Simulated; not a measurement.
# MgRh2O4 (Fd-3m): V_Rh, q = −1, part 2 of 2

Wanted: the geometry of V_Rh at charge −1 in MgRh2O4 (Fd-3m), and the states that it brings. We take a cell of 56 host atoms with 1 Rh taken out.

Plane-wave PAW DFT, PBEsol; relaxation and single points of a defect supercell at fixed charge in a uniform background.

So far: Starting point; Relaxing the atoms, PBEsol.

## (3) Single point

Level of this step: plane-wave PAW DFT, PBEsol; single point of a charged defect supercell on the structure relaxed with PBEsol.

This run also reports how far each state near the gap is spread, and the spin density at the nuclei.

The input, qm1_M2.point/input.yaml:

```yaml
crystal:
  checkpoint: "../qm1_M2.relax.run"
  host: checkpoint
total_charge: -1
basis:
  ecutwfc: 420
  xc_grid: 2
hamiltonian:
  xc: pbesol
kpoints:
  mp_grid: { grid: [1, 1, 1] }
magnetization:
  spin_polarized: true
  initial_magnetization: 2
  spin_locking: { lock_magnetization: hard }
scf:
  occupations: { method: fermi_dirac, width: 0.01 }
  max_iter: 60
output:
  forces: true
  eigenvalues: true
  charged_corrections:
    epsilon: 7.23
    static_epsilon: 10.77
    defect_position: [0.375, 0.125, 0.375]
  eigenstates: { localisation: true }
  populations: true
  efg: {}
  band_densities: [{ bands: [v1, v1] }, { bands: [c1, c1] }]
  write_density: true
  write_potential: true
  volumetric_format: npy
checkpoint:
  read: "../qm1_M2.relax.run"
  write: "../qm1_M2.point.run"
  compress: false
  write_wavefunctions: false
  write_every: 100000
```

Command:

```sh
> dft run input.yaml --threads 4 --pin off --max-ram 6594MiB --backend cpu --events-out ev --progress --plain --runs-dir out
```

Numbers of over 12 decimals in the logs are rounded to 6 here.

The program printed:

```text
[...]
Warning: at least one further symmetry operation maps every atom of the structure, as the run holds it, onto an atom to within 4.68e-5 (fractional), and is not used: no operation is sought that the atoms, as the run holds them, miss by more than 2.00e-5, [...]
crystal.checkpoint: the structure is that of <dir>, a `relax` run, at its step 5: its result, under pbesol at a charge of -1 e; 55 atoms read, 0 with a starting moment; crystal.structure_sha256 for this input is
Rh: output.efg is read without spin–orbit coupling, which moves field gradients at and beside such atoms by some per cent and up to a factor of two; PAW files take it under magnetization.noncollinear and magnetization.spin_orbit
[...]
Crystal: 55 atoms, lattice volume = 619.914 Å³
Basis set: ecut = 420 eV, 12149 PW (Γ), exchange–correlation on 120×120×120 points (8 copies of the dense FFT grid, shifted against one another)
Bands: 320, of which v1, the nominal top of the filled ones, is band 264 counted from 1 (263 counted from 0)
Symmetry: 1 space group operations
[...]
k-points: 1
[...]
Stability of the state it starts from, as read at its close in the collinear treatment: not read negative (Ritz values of 1 − χ₀K, real part plus size of imaginary part, from 1.0 to 1.1, by its mixing steps under no symmetry); [...]
Starting moments: Σ|m| = 2 μB on 55 of 55 sites; this step starts from the density that it was given
[...]
iter 1 solved again at ethr=1.12e-11 eV; its pass at ethr=3.10e-3 eV (dr2=5.90e-8 eV) is discarded
[...]
SCF iter   2: F=-128301.534260 eV  HF=-128301.534260 eV  |F-HF|=5.09e-9  |Δ(HF+E_count)|=  7.42e-10  Δρ=7.42e-7 (↑7.42e-7 ↓7.40e-7)  dr2=2.21e-8  dr2_m=5.40e-11  M=2.000 μB ∫|m|=2.258 μB  ethr=1.12e-11  ⟨swp⟩=7.0  Hψ=3079  notcnv=0
SCF 1 converged in 2 iterations: F = -128301.534260 eV  dr2 = 2.21e-8
[...]
SCF converged after 2 iterations
Magnetization: 2.0000 μB (265.0000 up, 263.0000 down)
Absolute magnetization: 2.1770 μB (∫|ρ↑−ρ↓|, with the PAW one-centre terms)
[...]
Per-site moments (μB) at R_I (Å): [(0.000183446, 0.805474), (0.000182874, 0.805357), (0.000183471, 0.805455), [... 52 left out ...]
Free energy (F): -128301.534260 eV
[...]
Internal energy: -128301.534260 eV  (E = F + TS)
E sigma→0 (E₀):  -128301.534260 eV
Fermi energy:    11.834394 (↑ 12.165474, ↓ 11.620971) eV
[...]
--- Forces (eV/Å), atoms counted from 1 ---
  atom   1  Mg     0.00071830    -0.00152467     0.00172557
  atom   2  Mg     0.00159205    -0.00424896     0.00064248
  [... 6 atoms left out ...]
  atom   9  Rh    -0.00605259     0.00359280     0.00185304
  atom  10  Rh     0.00132192     0.00132815    -0.00210755
  [... 5 atoms left out ...]
  atom  16  Rh     0.00078784     0.00072019    -0.00536639
  [... 5 atoms left out ...]
  atom  22  Rh     0.00129918    -0.00409860     0.00054562
  [... 5 atoms left out ...]
  atom  28  O     -0.00124892    -0.00343940     0.00273046
  [... 3 atoms left out ...]
  atom  32  O      0.00262318     0.00050056     0.00307618
  [... 3 atoms left out ...]
  atom  36  O      0.00202725    -0.00489628    -0.00187612
  [... 4 atoms left out ...]
  atom  41  O      0.00018591     0.00218033    -0.00024348
  [... 2 atoms left out ...]
  atom  44  O     -0.00181162     0.00291967     0.00112278
  [... 9 atoms left out ...]
  atom  54  O      0.00190816     0.00201975    -0.00139573
  [... 1 atom left out ...]
  max |Σ_I F_I| component: 9.01e-5 eV/Å
--- PAW observables at the nuclei: V_zz in 10²¹ V/m², potentials from the cell's mean, atoms counted from 1 ---
  [... 16 lines on atoms farther from the defect left out ...]
  atom   9  Rh V_zz =    -4.637164   η = 0.3083   by run symmetry: allowed
            electrostatic potential = -7017.284164 V   contact ρ = 788660.998573 e/Å³   contact ρ_s (e/Å³): all electrons -0.368019, valence +0.007471
  atom  10  Rh V_zz =    -4.639911   η = 0.3064   by run symmetry: allowed
[...]
atom  16  Rh V_zz =    -4.637137   η = 0.3066   by run symmetry: allowed
[...]
atom  22  Rh V_zz =    -4.638384   η = 0.3086   by run symmetry: allowed
[...]
atom  28  O  V_zz =    -7.561793   η = 0.6141   by run symmetry: allowed
[...]
atom  32  O  V_zz =    -7.559072   η = 0.6147   by run symmetry: allowed
[...]
atom  36  O  V_zz =    -7.561104   η = 0.6144   by run symmetry: allowed
[...]
atom  41  O  V_zz =    -7.560259   η = 0.6132   by run symmetry: allowed
[...]
atom  44  O  V_zz =    -7.558211   η = 0.6139   by run symmetry: allowed
[...]
atom  54  O  V_zz =    -7.558241   η = 0.6139   by run symmetry: allowed
[...]
--- Charged-cell corrections in eV (Makov–Payne, q = -1.000 e, ε = 7.230 of the electrons, 10.770 with the ions) ---
[...]
E_corr1          = +0.331369  (monopole, q²α_M/2εL)
  F Makov-Payne    = n/a  (the rows are of the electrons' constant alone; dft place-levels tells what screens the charge)
[...]
--- Band table (eV) ---
[...]
--- Löwdin populations: 55 sites ---
  site symbol       q [e]    m [muB]
     0     Mg      8.4087    -0.0013
     1     Mg      8.4087    -0.0013
  [... 6 atoms left out ...]
     8     Rh     15.9279     0.1862
     9     Rh     15.9279     0.1861
  [... 5 atoms left out ...]
    15     Rh     15.9279     0.1862
  [... 5 atoms left out ...]
    21     Rh     15.9279     0.1862
  [... 5 atoms left out ...]
    27      O      6.8257     0.1259
  [... 3 atoms left out ...]
    31      O      6.8257     0.1260
  [... 3 atoms left out ...]
    35      O      6.8257     0.1259
  [... 4 atoms left out ...]
    40      O      6.8259     0.1258
  [... 2 atoms left out ...]
    43      O      6.8257     0.1260
  [... 9 atoms left out ...]
    53      O      6.8257     0.1260
  [... 1 atom left out ...]
  spilling = 0.004586 (of n_electrons = 528.000000)
--- Band densities, each state counted as filled ---
  window                                       electrons  max residual (eV)  cut levels
  bands: [v1, v1]                    1.000000 + 1.000000             2.2e-5           0
  bands: [c1, c1]                    1.000000 + 1.000000             2.2e-5           0
```

The job ended after 14 s (4 threads of Arm Neoverse V2, shared host; peak memory 1.3 GiB; 51 s of CPU time).

From eigenstates.tsv, first k-point; energies on the run's zero. The participation number counts the atoms that a state is spread over, of 55; bands count from 0.

```tsv
spin	band	energy (eV)	occupation	participation	largest share on	share
down	257	11.389	1.00	21.3	Rh11	0.09
down	258	11.409	1.00	18.8	Rh20	0.11
down	259	11.409	1.00	18.8	Rh10	0.10
down	260	11.423	1.00	15.8	Rh13	0.17
down	261	11.423	1.00	15.9	Rh15	0.16
down	262	11.426	1.00	18.6	Rh13	0.11
down	263	11.805	0.00	14.0	Rh9	0.10
down	264	12.179	0.00	17.3	Rh9	0.08
down	265	12.508	0.00	30.6	Rh11	0.06
down	266	12.512	0.00	24.5	Rh13	0.09
down	267	12.689	0.00	31.7	Rh20	0.06
up	259	11.370	1.00	15.4	Rh17	0.12
up	260	11.400	1.00	14.3	Rh13	0.18
up	261	11.400	1.00	14.3	Rh15	0.19
up	262	11.413	1.00	18.1	Rh13	0.11
up	263	11.492	1.00	14.8	Rh10	0.10
up	264	11.864	1.00	16.3	Rh9	0.08
up	265	12.469	0.00	29.0	Rh12	0.06
up	266	12.484	0.00	25.6	Rh13	0.09
up	267	12.649	0.00	31.5	Rh20	0.06
up	268	12.650	0.00	31.5	Rh9	0.06
up	269	12.712	0.00	25.9	Rh20	0.08
```

Under PBEsol at the zone centre alone, the highest filled state is spin up, spread over 16 of 55 atoms, and the lowest empty one, 0.06 eV below it, is spin down, spread over 14 of 55 atoms.

Valence electrons by atom (Löwdin), nearest atoms first, with the excess over far atoms of the same element, which can also hold differences between inequivalent host sites (the log counts sites from 0):

```tsv
atom	distance from the centre (Å)	electrons	excess
O44	2.27	6.826	-0.004
O32	2.27	6.826	-0.004
O54	2.27	6.826	-0.004
O28	2.27	6.826	-0.004
O41	2.28	6.826	-0.004
O36	2.28	6.826	-0.004
Rh22	2.99	15.928	-0.109
Rh16	3.00	15.928	-0.109
```

The largest moments in the atoms' spheres: Rh22 0.16, Rh9 0.16, Rh16 0.16, Rh10 0.16, Rh19 0.16, Rh20 0.16 μB.

Isotropic hyperfine couplings from the contact spin densities (Fermi contact term with core polarisation, no dipolar part), the largest:

```tsv
atom	isotope	distance from the centre (Å)	contact spin density (e/Å³)	A (MHz)
Rh22	103Rh	2.99	-0.368	3.9
Rh9	103Rh	3.00	-0.368	3.9
Rh16	103Rh	3.00	-0.368	3.9
Rh20	103Rh	3.00	-0.368	3.9
Rh19	103Rh	3.00	-0.368	3.9
Rh10	103Rh	3.00	-0.368	3.9
O41	17O	2.28	0.0519	-2.3
O32	17O	2.27	0.0519	-2.3
O28	17O	2.27	0.0519	-2.3
O36	17O	2.28	0.0519	-2.3
```

Spin density in the ac plane at fractional y = 0.125, through the centre, with atoms of Rh and O within 0.45 Å of it.

Values in e/Å³, 13 rows by 16 columns, each cell a mean:
```
0.00 0.00 0.00 0.00 0.00 0.00 0.00 0.00 0.00 0.00 0.00 0.00 0.00 0.00 0.01 0.01
0.00 0.01 0.00 0.00 0.00 0.00 0.00 0.00 0.00 0.00 0.00 0.00 0.00 0.01 0.01 0.00
0.00 0.00 0.00 0.00 0.00 0.00 0.00 0.00 0.00 0.00 0.00 0.00 0.00 0.01 0.00 0.00
0.00 0.00 0.00 0.00 0.00 0.01 0.05 0.02 0.01 0.05 0.03 0.03 0.00 0.00 0.00 0.00
0.00 0.00 0.00 0.00 0.00 0.02 0.12 0.02 0.01 0.16 0.17 0.05 0.00 0.00 0.00 0.00
0.00 0.00 0.00 0.00 0.00 0.03 0.08 0.01 0.02 0.13 0.12 0.06 0.00 0.00 0.00 0.00
0.00 0.00 0.00 0.00 0.00 0.00 0.00 0.00 0.00 0.00 0.00 0.01 0.00 0.00 0.00 0.00
0.01 0.02 0.06 0.02 0.00 0.00 0.00 0.00 0.01 0.08 0.09 0.07 0.01 0.00 0.00 0.00
0.03 0.09 0.10 0.02 0.00 0.00 0.00 0.00 0.01 0.05 0.03 0.02 0.00 0.00 0.00 0.00
0.00 0.01 0.00 0.00 0.00 0.00 0.00 0.00 0.00 0.00 0.00 0.00 0.00 0.00 0.00 0.00
0.02 0.14 0.12 0.06 0.00 0.05 0.06 0.01 0.00 0.00 0.00 0.00 0.00 0.00 0.00 0.00
0.02 0.15 0.17 0.05 0.00 0.09 0.06 0.00 0.00 0.00 0.00 0.00 0.00 0.00 0.00 0.00
0.02 0.04 0.03 0.03 0.00 0.05 0.03 0.00 0.00 0.00 0.00 0.00 0.00 0.00 0.00 0.00
```
Columns run along a (8.5 Å), rows up along c (8.5 Å). Atoms in or near the plane, at fractional coordinates: Rh at (0.88, 0.87), Rh at (0.13, 0.13), Rh at (0.62, 0.62), O at (0.11, 0.35), O at (0.64, 0.86), O at (0.35, 0.11), O at (0.87, 0.64), O at (0.40, 0.64), O at (0.88, 0.11), O at (0.11, 0.88), O at (0.64, 0.39).

Electrostatic potential energy in the ac plane at fractional y = 0.125, through the centre, with atoms of Rh and O within 0.45 Å of it. With pseudopotentials it is smooth inside the atoms' cores, unlike the true potential.

Ten even steps from '_' (-65 eV) to '@' (18 eV), each cell a mean:
```
@@@@%%%%@@@@@@@@@@@@@@%%%%@@@@@@@@@@@@%%++++**%%
%%##====##@@@@@@@@@@@@@@@@@@##++##%%%%==..__::**
%%++----**@@@@@@@@@@@@@@@@%%==--==####::______++
%%##====##@@@@@@@@@@@@@@@@%%==--==##%%--____..++
@@@@%%%%@@@@%%@@@@@@@@@@@@@@##**##%%%%**--::==##
@@@@@@@@@@%%%%@@@@@@@@@@@@@@%%%%%%@@@@%%####%%@@
@@@@@@@@@@%%%%@@%%##%%@@@@%%++++**%%@@@@####%%@@
@@@@@@@@@@@@@@%%**==++##%%++..__::**%%##====##@@
@@@@@@@@@@@@@@%%++--==**##::______++%%**----++@@
@@@@@@@@@@@@@@@@##++++%%##--____..++%%##====##@@
%%@@@@@@@@@@@@@@@@@@@@@@%%**--::==##@@@@%%%%@@@@
%%%%@@@@@@@@@@@@@@@@@@@@@@%%####%%@@@@@@@@@@@@%%
%%@@@@@@@@@@@@@@@@@@@@@@@@@@%%####@@@@@@@@@@@@%%
@@%%####@@@@@@@@@@@@@@@@@@@@++==++%%@@@@@@@@@@@@
@@**====##@@@@@@@@@@@@@@@@@@++--==##@@@@@@@@@@@@
@@**----**@@@@@@@@@@@@@@@@@@##++**%%@@@@@@@@@@@@
@@##++++%%@@@@@@@@@@@@@@@@@@@@%%%%@@@@@@@@@@@@@@
@@@@%%%%%%@@@@@@@@@@@@@@@@@@@@@@@@%%%%%%@@@@@@@@
@@%%**++**%%@@@@@@@@@@@@@@@@@@@@@@%%%%@@@@@@@@@@
%%==..__::**%%%%**##@@@@@@@@@@@@@@@@@@@@##**##@@
##::______++%%++--==##@@@@@@@@@@@@@@@@%%==--==%%
%%--____..++%%++--==##@@@@@@@@@@@@@@@@%%==--==%%
%%**--::==##@@##****%%@@@@@@@@@@@@@@@@@@##++##@@
@@%%####%%@@@@@@@@@@@@%%%%%%@@@@@@@@@@@@%%%%%%@@
```
Columns run along a (8.5 Å; values clipped at the 3rd and 97th percentile), rows up along c (8.5 Å). Atoms in or near the plane, at fractional coordinates: Rh at (0.88, 0.87), Rh at (0.13, 0.13), Rh at (0.62, 0.62), O at (0.11, 0.35), O at (0.64, 0.86), O at (0.35, 0.11), O at (0.87, 0.64), O at (0.40, 0.64), O at (0.88, 0.11), O at (0.11, 0.88), O at (0.64, 0.39).

Valence density in the ac plane at fractional y = 0.125, through the centre, with atoms of Rh and O within 0.45 Å of it. It is the smooth field of the valence electrons, not physical close to the nuclei.

Values in e/Å³, 13 rows by 16 columns, each cell a mean:
```
 1  2  2  0  0  0  0  0  0  1  1  1  1  3  4  1
 1  5  5  1  0  0  0  0  0  3  6  2  1  8 11  3
 0  1  1  0  0  0  0  0  0  1  2  1  1  3  3  1
 0  0  0  0  0  1  1  1  0  2  2  1  0  1  1  0
 0  0  0  0  0  2  6  2  1  8 10  3  1  5  5  1
 0  0  0  0  0  1  2  1  1  5  6  2  0  2  2  0
 0  0  0  0  0  0  0  0  0  1  1  1  0  0  0  0
 1  2  2  0  0  0  0  0  0  2  5  2  0  0  0  0
 1  4  4  1  0  0  0  0  0  1  3  1  0  0  0  0
 0  1  1  0  0  0  0  0  0  0  0  0  0  0  0  0
 1  5  6  2  1  2  1  0  0  0  0  0  0  1  2  1
 1  7 10  3  1  5  4  1  0  0  0  0  0  3  6  2
 0  1  2  1  0  1  1  0  0  0  0  0  0  1  1  1
```
Columns run along a (8.5 Å), rows up along c (8.5 Å). Atoms in or near the plane, at fractional coordinates: Rh at (0.88, 0.87), Rh at (0.13, 0.13), Rh at (0.62, 0.62), O at (0.11, 0.35), O at (0.64, 0.86), O at (0.35, 0.11), O at (0.87, 0.64), O at (0.40, 0.64), O at (0.88, 0.11), O at (0.11, 0.88), O at (0.64, 0.39).

From the caveats of place-levels on the PBEsol run of this state at the zone centre alone, each cut to its opening words:

- charge −1 (2 μB): how wide its charge is, is not read beside other atoms or cores, and a band state would take no correction
- charge −1 (2 μB): its only k-point is the zone centre, where a defect's energies can be off by tenths of an eV or more
- charge −1 (2 μB): its alignment with the host at atomic sites is doubtful: the mean over the far sites moves by +0.0568 eV from their farther parts to their nearer, more than [...]
- charge −1 (2 μB): its moments are held at its close (magnetization.spin_locking), by a field of 0.029 eV a Bohr magneton, and its energy and levels are of the state that this [...]
- charge −1 (2 μB): flagged: stability check not made

## (4) Summary of results

| Quantity | Value |
| --- | --- |
| charge | −1 |
| total moment | 2.00 μB, locked in the input |
| energy over the lowest state of this charge, uncorrected | 0.23 eV |
| energy gained in the first finished relaxation of this state as set up | 2.64 eV, from the randomly displaced start |
| largest displacement from the ideal sites | 0.25 Å |
| atoms nearest to the centre | O 2.27, O 2.27, O 2.27, O 2.27, O 2.28, O 2.28 Å |
| correction by place-levels, image charge and alignment (PBEsol) | 0.83 eV |
| highest filled state at the first k-point | spin up, spread over 16 of 55 atoms |
| lowest empty state at the first k-point | 0.06 eV below it, spin down, spread over 14 of 55 atoms |
| largest moment in an atom's sphere | 0.16 μB on Rh22; 5 others come within a tenth of that |
| largest contact hyperfine coupling | 3.9 MHz (103Rh, Rh22) |

In words: At charge −1 the cell relaxes by 2.64 eV from its start (a figure that depends in part on that start) in its first finished relaxation; after the last one (PBEsol) atoms stand up to 0.25 Å from the ideal sites; at the first k-point the highest filled state is spread over 16 of 55 atoms and the lowest empty one lies 0.06 eV below it. place-levels (PBEsol) holds charge −1 at 0 μB (lowest) and 2 μB (0.21 eV over the lowest), and puts (0/−1) at 0.28 eV and (−1/−2) at 1.05 eV above the valence top, with a gap of 1.05 eV. Another run of this charge, with another spin or start, lies 0.23 eV lower under PBEsol at the zone centre alone, so this is not the ground state. The energy fell by 2.637 eV from the randomly displaced start; against the sites as typed, O41 ends farthest off, by 0.25 Å, once the mean shift is taken out. Keep in mind: sampling at the zone centre alone can move energies of charged and open-shell states by tenths of an eV or more in cells of this size; the images are only 8.5 Å apart; PBEsol makes the gap too small and tends to spread out bound carriers; spin–orbit coupling, which can matter with heavy atoms, is left out.

[Logs are printed without paths, hosts, clocks, repeated set-up lines and the standing remarks that a program may print on its own settings, such as how far it seeks lower states.]

[Hosts, paths, dates, database ids (printed as entryN), source tags and the programs' standing remarks are cut or masked in the printed files.]

[A defect's name tells the site on which it was built; relaxed atoms can leave that site.]

[For some hosts the program warned that the k-mesh of the response run may be too coarse for force constants and the static dielectric constant; such warnings are not shown here.]
